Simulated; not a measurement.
## SrBr2 (Pnma): Br_i (6-fold void), q = 0

Wanted: the geometry of Br_i (6-fold void) at charge 0 in SrBr2 (Pnma), and the states that it brings. We take a cell of 72 host atoms with 1 Br put in.

Program: an electronic-structure code. Level of theory: plane-wave PAW DFT, PBEsol; relaxation and single points of a defect supercell. Results are calculated unless marked as measured.

## 1. Set-up

The cell holds 73 atoms: 24 Sr and 49 Br. Cell: a = 11.228 Å, b = 14.057 Å, c = 15.403 Å, α = 90.0°, β = 90.0°, γ = 90.0°. It derives from SrBr2 (space group Pnma). Nearest the centre at fractional (0.824, 0.750, 0.296): Br73 at 0.00 Å, Br54 at 2.90 Å, Br58 at 2.92 Å, Br34 at 2.92 Å, Sr52 at 2.94 Å, Sr28 at 2.94 Å, Br57 at 3.15 Å, Br35 at 3.32 Å.

The host's dielectric constants go in as inputs: (3.26, 3.26, 3.29) for the electrons alone, (6.43, 6.55, 6.35) with the ions, from a response run on this crystal (DFPT, PBEsol) at that run's own cell.

The cell's shortest repeat is 11.2 Å.

Spin is on, and the cell's moment is fixed at 1 μB.

## 2. Relaxation, PBEsol

Random displacements of about 0.05 Å break the site symmetry at the start, so that the relaxation can reach a distorted minimum if there is one. Forces are taken at one point at (¼, ¼, ¼). The electron count is odd, so at least one spin is unpaired; this run locks the moment at 1 μB.

Contents of q0_M1.relax/input.yaml:

```yaml
crystal:
  lattice:
    - [11.2283681, 0.0, 0.0]
    - [0.0, 14.05668842, 0.0]
    - [0.0, 0.0, 15.40337918]
  atoms:
    - { symbol: Sr, position: [0.83182333, 0.08333333, 0.06814248] }
    - { symbol: Sr, position: [0.16817667, 0.25, 0.43185752] }
    - { symbol: Sr, position: [0.33182333, 0.08333333, 0.18185752] }
    - { symbol: Sr, position: [0.66817667, 0.25, 0.31814248] }
    - { symbol: Br, position: [0.39045606, 0.25, 0.3088114] }
    - { symbol: Br, position: [0.60954394, 0.08333333, 0.1911886] }
    - { symbol: Br, position: [0.12491414, 0.08333333, 0.3099641] }
    - { symbol: Br, position: [0.10954394, 0.08333333, 0.0588114] }
    - { symbol: Br, position: [0.62491414, 0.08333333, 0.4400359] }
    - { symbol: Br, position: [0.87508586, 0.25, 0.1900359] }
    - { symbol: Br, position: [0.89045606, 0.25, 0.4411886] }
    - { symbol: Br, position: [0.37508586, 0.25, 0.0599641] }
    - { symbol: Sr, position: [0.83182333, 0.08333333, 0.56814248] }
    - { symbol: Sr, position: [0.16817667, 0.25, 0.93185752] }
    - { symbol: Sr, position: [0.33182333, 0.08333333, 0.68185752] }
    - { symbol: Sr, position: [0.66817667, 0.25, 0.81814248] }
    - { symbol: Br, position: [0.39045606, 0.25, 0.8088114] }
    - { symbol: Br, position: [0.60954394, 0.08333333, 0.6911886] }
    - { symbol: Br, position: [0.12491414, 0.08333333, 0.8099641] }
    - { symbol: Br, position: [0.10954394, 0.08333333, 0.5588114] }
    - { symbol: Br, position: [0.62491414, 0.08333333, 0.9400359] }
    - { symbol: Br, position: [0.87508586, 0.25, 0.6900359] }
    - { symbol: Br, position: [0.89045606, 0.25, 0.9411886] }
    - { symbol: Br, position: [0.37508586, 0.25, 0.5599641] }
    - { symbol: Sr, position: [0.83182333, 0.41666667, 0.06814248] }
    - { symbol: Sr, position: [0.16817667, 0.58333333, 0.43185752] }
    - { symbol: Sr, position: [0.33182333, 0.41666667, 0.18185752] }
    - { symbol: Sr, position: [0.66817667, 0.58333333, 0.31814248] }
    - { symbol: Br, position: [0.39045606, 0.58333333, 0.3088114] }
    - { symbol: Br, position: [0.60954394, 0.41666667, 0.1911886] }
    - { symbol: Br, position: [0.12491414, 0.41666667, 0.3099641] }
    - { symbol: Br, position: [0.10954394, 0.41666667, 0.0588114] }
    - { symbol: Br, position: [0.62491414, 0.41666667, 0.4400359] }
    - { symbol: Br, position: [0.87508586, 0.58333333, 0.1900359] }
    - { symbol: Br, position: [0.89045606, 0.58333333, 0.4411886] }
    - { symbol: Br, position: [0.37508586, 0.58333333, 0.0599641] }
    - { symbol: Sr, position: [0.83182333, 0.41666667, 0.56814248] }
    - { symbol: Sr, position: [0.16817667, 0.58333333, 0.93185752] }
    - { symbol: Sr, position: [0.33182333, 0.41666667, 0.68185752] }
    - { symbol: Sr, position: [0.66817667, 0.58333333, 0.81814248] }
    - { symbol: Br, position: [0.39045606, 0.58333333, 0.8088114] }
    - { symbol: Br, position: [0.60954394, 0.41666667, 0.6911886] }
    - { symbol: Br, position: [0.12491414, 0.41666667, 0.8099641] }
    - { symbol: Br, position: [0.10954394, 0.41666667, 0.5588114] }
    - { symbol: Br, position: [0.62491414, 0.41666667, 0.9400359] }
    - { symbol: Br, position: [0.87508586, 0.58333333, 0.6900359] }
    - { symbol: Br, position: [0.89045606, 0.58333333, 0.9411886] }
    - { symbol: Br, position: [0.37508586, 0.58333333, 0.5599641] }
    - { symbol: Sr, position: [0.83182333, 0.75, 0.06814248] }
    - { symbol: Sr, position: [0.16817667, 0.91666667, 0.43185752] }
    - { symbol: Sr, position: [0.33182333, 0.75, 0.18185752] }
    - { symbol: Sr, position: [0.66817667, 0.91666667, 0.31814248] }
    - { symbol: Br, position: [0.39045606, 0.91666667, 0.3088114] }
    - { symbol: Br, position: [0.60954394, 0.75, 0.1911886] }
    - { symbol: Br, position: [0.12491414, 0.75, 0.3099641] }
    - { symbol: Br, position: [0.10954394, 0.75, 0.0588114] }
    - { symbol: Br, position: [0.62491414, 0.75, 0.4400359] }
    - { symbol: Br, position: [0.87508586, 0.91666667, 0.1900359] }
    - { symbol: Br, position: [0.89045606, 0.91666667, 0.4411886] }
    - { symbol: Br, position: [0.37508586, 0.91666667, 0.0599641] }
    - { symbol: Sr, position: [0.83182333, 0.75, 0.56814248] }
    - { symbol: Sr, position: [0.16817667, 0.91666667, 0.93185752] }
    - { symbol: Sr, position: [0.33182333, 0.75, 0.68185752] }
    - { symbol: Sr, position: [0.66817667, 0.91666667, 0.81814248] }
    - { symbol: Br, position: [0.39045606, 0.91666667, 0.8088114] }
    - { symbol: Br, position: [0.60954394, 0.75, 0.6911886] }
    - { symbol: Br, position: [0.12491414, 0.75, 0.8099641] }
    - { symbol: Br, position: [0.10954394, 0.75, 0.5588114] }
    - { symbol: Br, position: [0.62491414, 0.75, 0.9400359] }
    - { symbol: Br, position: [0.87508586, 0.91666667, 0.6900359] }
    - { symbol: Br, position: [0.89045606, 0.91666667, 0.9411886] }
    - { symbol: Br, position: [0.37508586, 0.91666667, 0.5599641] }
    - { symbol: Br, position: [0.824038, 0.75, 0.29641] }
  host:
    repeats: [1, 3, 2]
    atoms:
      - { symbol: Sr, position: [0.83182333, 0.25, 0.13628497] }
      - { symbol: Sr, position: [0.16817667, 0.75, 0.86371503] }
      # ... 10 more atoms of the perfect host
basis:
  ecutwfc: 420
  xc_grid: 2
hamiltonian:
  xc: pbesol
  pseudopotentials: { kind: paw, paw: { folder: soft_1 }, xc_functional: pbe }
kpoints:
  mp_grid: { grid: [1, 1, 1], shift: [0.25, 0.25, 0.25] }
magnetization:
  spin_polarized: true
  initial_magnetization: 1
  spin_locking: { lock_magnetization: hard }
scf:
  occupations: { method: fixed }
  max_iter: 80
output:
  forces: true
  charged_corrections:
    epsilon: [3.26, 3.26, 3.29]
    static_epsilon: [6.43, 6.55, 6.35]
    defect_position: [0.824038, 0.75, 0.29641]
relax:
  f_tol: 0.02
  max_steps: 80
  random_displacement: { amplitude: 0.05, seed: 943 }
checkpoint:
  write: "../q0_M1.relax.run"
  compress: false
  write_wavefunctions: true
  write_every: 100000
```

Run with:

```
$ dft run input.yaml --threads 8 --pin off --max-ram 15073MiB --backend cpu --events-out ev --progress --plain --runs-dir out
```

Numbers of over 12 decimals in the logs are rounded to 6 here.

What it wrote:

```text
[... repeated set-up lines and file paths are left out, and long positions are rounded to six places ...]
Engine: dft, aarch64-unknown-linux-gnu
Pseudopotentials: kind: paw
Pseudopotential: Sr, paw, valence charge 10, recommended cutoff 420 eV (normal), soft_1/Sr.paw
Pseudopotential: Br, paw, valence charge 7, recommended cutoff 420 eV (normal), soft_1/Br.paw
Functional definition: PBEsol
  exchange = pbesol_x
  correlation = pbesol_c
Crystal: 73 atoms, lattice volume = 2431.172 Å³
Basis set: ecut = 420 eV, 47533 PW (Γ), exchange–correlation on 160×192×216 points (8 copies of the dense FFT grid, shifted against one another)
Bands: 365, of which v1, the nominal top of the filled ones, is band 292 counted from 1 (291 counted from 0)
Symmetry: 1 space group operations
k-points: 1
Non-local potential: Sr, projectors of the file, l = 0: 3, l = 1: 2, l = 2: 2
Non-local potential: Br, projectors of the file, l = 0: 2, l = 1: 2, l = 2: 2
PAW form: soft (Blöchl's): semilocal exchange-correlation on the pseudo side does not see the compensation charge
PAW frozen core: Sr, regenerated for the run's functional, and the local potential with it (the file was generated under x = pbe(κ = 0.804, μ = 0.219515), c = pbe(β = 0.066725))
PAW frozen core: Br, regenerated for the run's functional, and the local potential with it (the file was generated under x = pbe(κ = 0.804, μ = 0.219515), c = pbe(β = 0.066725))
PAW one-centre angular grid: Sr, 110 points (default); XC on 64 Gauss nodes
PAW one-centre angular grid: Br, 110 points (default); XC on 64 Gauss nodes
Initial density: superposition of atomic densities (chi_scale 0.1, normalization cell, long waves kept (reshape's long-wave potential 0.24 eV rms))
Starting moments: Σ|m| = 1 μB on 73 of 73 sites
Initial wavefunctions: pseudopotential atomic-orbital guess
Functional: x = pbesol(κ = 0.804, μ = 0.123457), c = pbesol(β = 0.046)
SCF iter   1: F=—  HF=-218088.312906 eV  |F-HF|=—  |Δ(HF+E_count)|=         —  Δρ=2.01e-2 (↑1.91e-2 ↓2.01e-2)  dr2=9.90e1  dr2_m=1.23e-1  M=1.000 μB ∫|m|=1.037 μB  β_m=0.30  ethr=3.10e-3  ⟨swp⟩=12.0  Hψ=3806  notcnv=0  defer=138
preconditioner: auto → Resta (q_TF=auto, 2.150 Å⁻¹)  ε∞=5.1  [insulator: Δε(μ)=0.227 eV  Ē_g=6.415 eV  n_scr=408 (ndim 8)  ℏωp=12.9 eV  f_vac=0.012  ε∞_Penn≈5.1]
spin=Collinear: Resta preconditioning applied to the charge; magnetization (m = ρ↑ − ρ↓) channel mixes plain (no charge-response kernel on spin).
SCF iter   2: F=—  HF=-218068.745758 eV  |F-HF|=—  |Δ(HF+E_count)|=    1.96e1  Δρ=1.27e-2 (↑1.22e-2 ↓1.27e-2)  dr2=4.24e1  dr2_m=6.55e-2  M=1.000 μB ∫|m|=1.225 μB  β_m=0.56  ethr=3.10e-3  ⟨swp⟩=4.0  Hψ=1231  notcnv=0  defer=137
SCF iter   3: F=—  HF=-218053.571882 eV  |F-HF|=—  |Δ(HF+E_count)|=    1.52e1  Δρ=3.22e-3 (↑3.16e-3 ↓3.22e-3)  dr2=2.28e0  dr2_m=4.38e-3  M=1.000 μB ∫|m|=1.104 μB  β_m=0.78  ethr=3.10e-3  ⟨swp⟩=9.0  Hψ=1729  notcnv=0  defer=138
SCF iter   4: F=—  HF=-218053.337066 eV  |F-HF|=—  |Δ(HF+E_count)|=   2.35e-1  Δρ=1.73e-3 (↑1.19e-3 ↓1.73e-3)  dr2=3.32e-1  dr2_m=6.67e-3  M=1.000 μB ∫|m|=1.120 μB  β_m=0.82  ethr=3.91e-4  ⟨swp⟩=7.5  Hψ=2092  notcnv=0  defer=143
SCF iter   5: F=—  HF=-218053.352578 eV  |F-HF|=—  |Δ(HF+E_count)|=   1.55e-2  Δρ=1.84e-3 (↑3.97e-4 ↓1.84e-3)  dr2=1.69e-1  dr2_m=1.64e-2  M=1.000 μB ∫|m|=1.100 μB  β_m=0.70  ethr=5.70e-5  ⟨swp⟩=6.0  Hψ=1001  notcnv=0  defer=143
SCF iter   6: F=—  HF=-218053.352812 eV  |F-HF|=—  |Δ(HF+E_count)|=   2.34e-4  Δρ=6.97e-4 (↑3.03e-4 ↓6.97e-4)  dr2=2.98e-2  dr2_m=2.16e-3  M=1.000 μB ∫|m|=1.098 μB  β_m=0.79  ethr=2.90e-5  ⟨swp⟩=3.5  Hψ=1039  notcnv=0  defer=143
SCF iter   7: F=—  HF=-218053.371574 eV  |F-HF|=—  |Δ(HF+E_count)|=   1.88e-2  Δρ=1.80e-4 (↑1.01e-4 ↓1.80e-4)  dr2=3.14e-3  dr2_m=1.27e-4  M=1.000 μB ∫|m|=1.086 μB  β_m=0.89  ethr=5.10e-6  ⟨swp⟩=4.5  Hψ=1047  notcnv=0  defer=144
SCF iter   8: F=—  HF=-218053.377567 eV  |F-HF|=—  |Δ(HF+E_count)|=   5.99e-3  Δρ=3.15e-5 (↑2.90e-5 ↓3.15e-5)  dr2=1.99e-4  dr2_m=6.36e-7  M=1.000 μB ∫|m|=1.083 μB  β_m=0.95  ethr=5.39e-7  ⟨swp⟩=4.0  Hψ=1131  notcnv=0  defer=144
SCF iter   9: F=—  HF=-218053.378193 eV  |F-HF|=—  |Δ(HF+E_count)|=   6.26e-4  Δρ=2.90e-5 (↑1.06e-5 ↓2.90e-5)  dr2=5.31e-5  dr2_m=3.92e-6  M=1.000 μB ∫|m|=1.083 μB  β_m=0.97  ethr=3.41e-8  ⟨swp⟩=2.0  Hψ=994  notcnv=0  defer=143
SCF iter  10: F=—  HF=-218053.378241 eV  |F-HF|=—  |Δ(HF+E_count)|=   4.78e-5  Δρ=6.06e-6 (↑2.72e-6 ↓6.06e-6)  dr2=1.96e-6  dr2_m=1.69e-7  M=1.000 μB ∫|m|=1.083 μB  β_m=0.99  ethr=1.72e-9  ⟨swp⟩=3.0  Hψ=2517  notcnv=0
SCF iter  11: F=—  HF=-218053.378243 eV  |F-HF|=—  |Δ(HF+E_count)|=   1.59e-6  Δρ=3.80e-6 (↑1.14e-6 ↓3.80e-6)  dr2=7.39e-7  dr2_m=6.43e-8  M=1.000 μB ∫|m|=1.083 μB  β_m=0.89  ethr=3.35e-10  ⟨swp⟩=3.5  Hψ=1717  notcnv=0
SCF iter  12: F=-218053.378243 eV  HF=-218053.378243 eV  |F-HF|=1.95e-9  |Δ(HF+E_count)|=   9.53e-8  Δρ=9.02e-7 (↑3.68e-7 ↓9.02e-7)  dr2=5.31e-8  dr2_m=4.37e-9  M=1.000 μB ∫|m|=1.083 μB  ethr=1.27e-10  ⟨swp⟩=3.0  Hψ=1348  notcnv=0
SCF 1 converged in 12 iterations: F = -218053.378243 eV  dr2 = 5.31e-8
  greatest PAW one-centre occupation: 0.986 electrons in one spin orbital (limit 2), on the Sr atom at site 24 (counted from 0), in its partial waves of l = 0
relax step   1: F+E_penalty+E_count = -218053.37824288 eV  Δ(F+E_penalty+E_count) = +0.000e0 eV  max|allowed force component| = 1.193e0 eV/Å  Δτ_max = 0.0000 Å  (12 SCF iters, dr2 threshold 1.00e-5 eV, accepted)
[... the SCF cycles and remarks between the steps are left out from here to the last step ...]
relax step   2: F+E_penalty+E_count = -218054.18837115 eV  Δ(F+E_penalty+E_count) = -8.101e-1 eV  max|allowed force component| = 4.064e-1 eV/Å  Δτ_max = 0.1949 Å  (8 SCF iters, dr2 threshold 8.90e-5 eV, accepted)
relax step   3: F+E_penalty+E_count = -218054.35866269 eV  Δ(F+E_penalty+E_count) = -1.703e-1 eV  max|allowed force component| = 2.336e-1 eV/Å  Δτ_max = 0.1997 Å  (8 SCF iters, dr2 threshold 1.03e-5 eV, accepted)
relax step   4: F+E_penalty+E_count = -218054.42312778 eV  Δ(F+E_penalty+E_count) = -6.447e-2 eV  max|allowed force component| = 2.264e-1 eV/Å  Δτ_max = 0.2000 Å  (7 SCF iters, dr2 threshold 6.33e-6 eV, accepted)
relax step   5: F+E_penalty+E_count = -218054.46500939 eV  Δ(F+E_penalty+E_count) = -4.188e-2 eV  max|allowed force component| = 1.133e-1 eV/Å  Δτ_max = 0.1435 Å  (7 SCF iters, dr2 threshold 1.69e-5 eV, accepted)
relax step   6: F+E_penalty+E_count = -218054.43835664 eV  Δ(F+E_penalty+E_count) = +2.665e-2 eV  max|allowed force component| = 2.636e-1 eV/Å  Δτ_max = 0.2000 Å  (7 SCF iters, dr2 threshold 3.22e-6 eV, rejected (line search))
relax step   7: F+E_penalty+E_count = -218054.48873348 eV  Δ(F+E_penalty+E_count) = -2.372e-2 eV  max|allowed force component| = 2.250e-2 eV/Å  Δτ_max = 0.0549 Å  (9 SCF iters, accepted)
SCF iter   1: F=—  HF=-218054.491145 eV  |F-HF|=—  |Δ(HF+E_count)|=         —  Δρ=2.07e-4 (↑1.71e-4 ↓2.07e-4)  dr2=5.25e-3  dr2_m=7.79e-5  M=1.000 μB ∫|m|=1.080 μB  β_m=0.30  ethr=8.05e-6  ⟨swp⟩=6.5  Hψ=1744  notcnv=0  defer=143
SCF iter   2: F=—  HF=-218054.490285 eV  |F-HF|=—  |Δ(HF+E_count)|=   8.60e-4  Δρ=1.38e-4 (↑1.12e-4 ↓1.38e-4)  dr2=1.93e-3  dr2_m=4.21e-5  M=1.000 μB ∫|m|=1.076 μB  β_m=0.53  ethr=9.01e-7  ⟨swp⟩=2.0  Hψ=1315  notcnv=0  defer=143
SCF iter   3: F=—  HF=-218054.489796 eV  |F-HF|=—  |Δ(HF+E_count)|=   4.89e-4  Δρ=2.87e-5 (↑2.66e-5 ↓2.87e-5)  dr2=3.95e-5  dr2_m=2.88e-6  M=1.000 μB ∫|m|=1.076 μB  β_m=0.68  ethr=3.32e-7  ⟨swp⟩=3.0  Hψ=1137  notcnv=0  defer=143
SCF iter   4: F=—  HF=-218054.490184 eV  |F-HF|=—  |Δ(HF+E_count)|=   3.87e-4  Δρ=5.65e-6 (↑5.32e-6 ↓5.65e-6)  dr2=3.37e-6  dr2_m=1.53e-7  M=1.000 μB ∫|m|=1.076 μB  β_m=0.71  ethr=6.78e-9  ⟨swp⟩=2.0  Hψ=1179  notcnv=0  defer=142
SCF iter   5: F=—  HF=-218054.490185 eV  |F-HF|=—  |Δ(HF+E_count)|=   1.48e-6  Δρ=1.84e-6 (↑1.84e-6 ↓1.64e-6)  dr2=3.54e-7  dr2_m=7.35e-9  M=1.000 μB ∫|m|=1.076 μB  β_m=0.85  ethr=5.78e-10  ⟨swp⟩=2.0  Hψ=1179  notcnv=0  defer=142
SCF iter   6: F=—  HF=-218054.490185 eV  |F-HF|=—  |Δ(HF+E_count)|=   2.42e-7  Δρ=9.03e-7 (↑4.92e-7 ↓9.03e-7)  dr2=1.06e-7  dr2_m=2.33e-9  M=1.000 μB ∫|m|=1.076 μB  β_m=0.78  ethr=1.72e-11  ⟨swp⟩=4.5  Hψ=2440  notcnv=0
SCF iter   7: F=-218054.490185 eV  HF=-218054.490185 eV  |F-HF|=5.50e-9  |Δ(HF+E_count)|=   1.79e-8  Δρ=2.30e-7 (↑1.61e-7 ↓2.30e-7)  dr2=6.71e-9  dr2_m=1.50e-10  M=1.000 μB ∫|m|=1.076 μB  ethr=1.72e-11  ⟨swp⟩=4.5  Hψ=1862  notcnv=0
SCF 8 converged in 7 iterations: F = -218054.490185 eV  dr2 = 6.71e-9
relax step   8: F+E_penalty+E_count = -218054.49018527 eV  Δ(F+E_penalty+E_count) = -1.452e-3 eV  max|allowed force component| = 1.072e-2 eV/Å  Δτ_max = 0.0166 Å  (7 SCF iters, accepted)
NSCF: frozen V_eff on 1 k-points
the band table was solved once a step of the walk had ended and its energy, with any forces and stress, was formed, with the checks that follow a solve (3924 applications of the Hamiltonian). They found nothing against the state; [...]
SCF converged after 7 iterations
Stability checked in part: among states of this total moment the steps that led to this state did not find it unstable. No probe was made; neither looks for a lower state of another moment (fixed_total_moment; see scf.lower_state_search)
Magnetization: 1.0000 μB (292.0000 up, 291.0000 down)
Absolute magnetization: 1.0603 μB (∫|ρ↑−ρ↓|, with the PAW one-centre terms)
Spin contamination: 0.0014 ħ² per cell (⟨S²⟩ above its minimum at these occupations)
Per-site moments (μB) at R_I (Å): [(0.000808344, 1.229967), (3.45236125179757e-6, 1.254362), (3.9845567107928355e-5, 1.253741), [... 70 left out ...]
Free energy (F): -218054.490185 eV
Harris-Foulkes:  -218054.490185 eV  (|F-HF|=5.50e-9)
Internal energy: -218054.490185 eV  (E = F + TS)
E sigma→0 (E₀):  -218054.490185 eV
Fermi energy:    3.247344 (↑ 3.247344, ↓ 3.115481) eV
--- Per-component energies (eV) ---
  E_band       = -3680.928993
  E_kinetic    = 12072.939119
  E_local      = -28670.398203  (includes V_loc(G=0)·N_el)
  E_nonlocal   = 8167.226395
  E_hartree    = 7580.563366
  E_xc         = -13751.226488
  E_vxc        = -9110.753433  (∫ρ·V_xc dr)
  E_paw        = -174541.525921  (= ΣΔE_a)
  E_vpaw       = -1301.069188  (= ΣTr[D̂ρ^β])
  E_aug_tail   = -0.000402  (compensation charges beyond the density's cutoff)
  E_ewald      = -28919.813676
  E_core_change = 7.745625  (= ΣΔE_core)
  E_smearing   = -0.000000  (= −TS)
  E_closure    = 0.000000  (closes the sum)
  Σ components = -218054.490185   (vs F -218054.490185, Δ=0.00e0)
--- Forces (eV/Å), atoms counted from 1 ---
  atom   1  Sr     0.00292747    -0.00443817    -0.00229121
  atom   2  Sr     0.00300248    -0.00239393    -0.00459402
  [... 25 atoms left out ...]
  atom  28  Sr     0.00076221     0.01072016     0.00441734
  [... 5 atoms left out ...]
  atom  34  Br    -0.00087080     0.00493419     0.00253991
  atom  35  Br     0.00032492    -0.01066848     0.00969046
  [... 16 atoms left out ...]
  atom  52  Sr     0.00293595    -0.00775775     0.00719057
  [... 1 atom left out ...]
  atom  54  Br    -0.00387023    -0.00168872    -0.00450793
  atom  55  Br     0.00374618    -0.00042406     0.00114828
  [... 1 atom left out ...]
  atom  57  Br    -0.00306680    -0.00274983     0.00328241
  atom  58  Br    -0.00272319     0.00049243    -0.00082084
  atom  59  Br    -0.00211255     0.00009417     0.00436679
  [... 13 atoms left out ...]
  atom  73  Br     0.00298661     0.00522029    -0.00227482
  max |Σ_I F_I| component: 7.44e-5 eV/Å
--- Band table (eV) ---
  k-point 0 ↑: bands = ["-30.3987", "-30.2551", "-30.2526", "-30.2485", [... 357 left out ...] "9.6419", "9.6580", "9.6642", "9.6788"]
  k-point 0 ↓: bands = ["-30.3992", "-30.2551", "-30.2527", "-30.2485", [... 357 left out ...] "9.6438", "9.6598", "9.6658", "9.6814"]
--- Relaxed structure (8 steps of the walk, 7 accepted, 0 SCFs on fresh bases) ---
  F+E_penalty+E_count = -218054.49018527 eV   max|allowed force component| = 1.072e-2 eV/Å
  atoms:
    - { symbol: Sr, position: [0.830613, 0.086237, 0.064567] }
    - { symbol: Sr, position: [0.171521, 0.250052, 0.433049] }
    [... 25 atoms left out ...]
    - { symbol: Sr, position: [0.671517, 0.578986, 0.313942] }
    [... 5 atoms left out ...]
    - { symbol: Br, position: [0.877466, 0.577104, 0.183396] }
    - { symbol: Br, position: [0.895612, 0.560611, 0.448277] }
    [... 16 atoms left out ...]
    - { symbol: Sr, position: [0.671563, 0.921104, 0.313749] }
    [... 1 atom left out ...]
    - { symbol: Br, position: [0.602459, 0.750176, 0.185855] }
    - { symbol: Br, position: [0.123367, 0.750019, 0.310324] }
    [... 1 atom left out ...]
    - { symbol: Br, position: [0.615622, 0.750268, 0.443700] }
    - { symbol: Br, position: [0.877673, 0.923031, 0.183365] }
    - { symbol: Br, position: [0.895737, 0.939622, 0.448222] }
    [... 13 atoms left out ...]
    - { symbol: Br, position: [0.834178, 0.750008, 0.338908] }
```

Run time: 14 min. Hardware: 8 threads of Arm Neoverse N1, shared host; peak memory 8.2 GiB.

The steps of the relaxation:

```csv
step,energy less that of the first step (eV),largest force component (eV/Å)
1,0.0000,1.1934
2,-0.8101,0.4064
3,-0.9804,0.2336
4,-1.0449,0.2264
5,-1.0868,0.1133
6,-1.0601,0.2636
7,-1.1105,0.0225
8,-1.1119,0.0107
```

Relaxation step 6 was tried and not accepted.

The atoms that moved most (Å, from the sites as typed, ahead of the random displacement, the mean shift of all atoms taken out):

```csv
atom,dx,dy,dz,length
Br73,0.111,-0.001,0.653,0.663
Br59,0.057,0.321,0.107,0.344
Br35,0.055,-0.321,0.108,0.343
Br58,0.027,0.088,-0.104,0.139
Br34,0.024,-0.089,-0.103,0.138
Sr61,0.082,-0.001,-0.106,0.134
Br22,0.034,-0.001,0.125,0.130
Sr37,-0.019,-0.083,0.093,0.126
```

The largest force component ends at 0.0107 eV/Å, within the tolerance of 0.02 eV/Å. The energy fell by 1.11 eV, counted from the randomly displaced start.

Neighbours of Br73 at the end:

```csv
atom,distance (Å)
Br57,2.937
Sr28,3.044
Sr52,3.044
Br35,3.225
Br59,3.228
Br55,3.277
Sr61,3.427
Br34,3.447
Br58,3.449
```

(Continued in part 2 of 3.)

[Logs are printed without paths, hosts, clocks, repeated set-up lines and the standing remarks that a program may print on its own settings, such as how far it seeks lower states.]

[Hosts, paths, dates, database ids (printed as entryN), source tags and the programs' standing remarks are cut or masked in the printed files.]

[A defect's name tells the site on which it was built; relaxed atoms can leave that site.]

[For some hosts the program warned that the k-mesh of the response run may be too coarse for force constants and the static dielectric constant; such warnings are not shown here.]
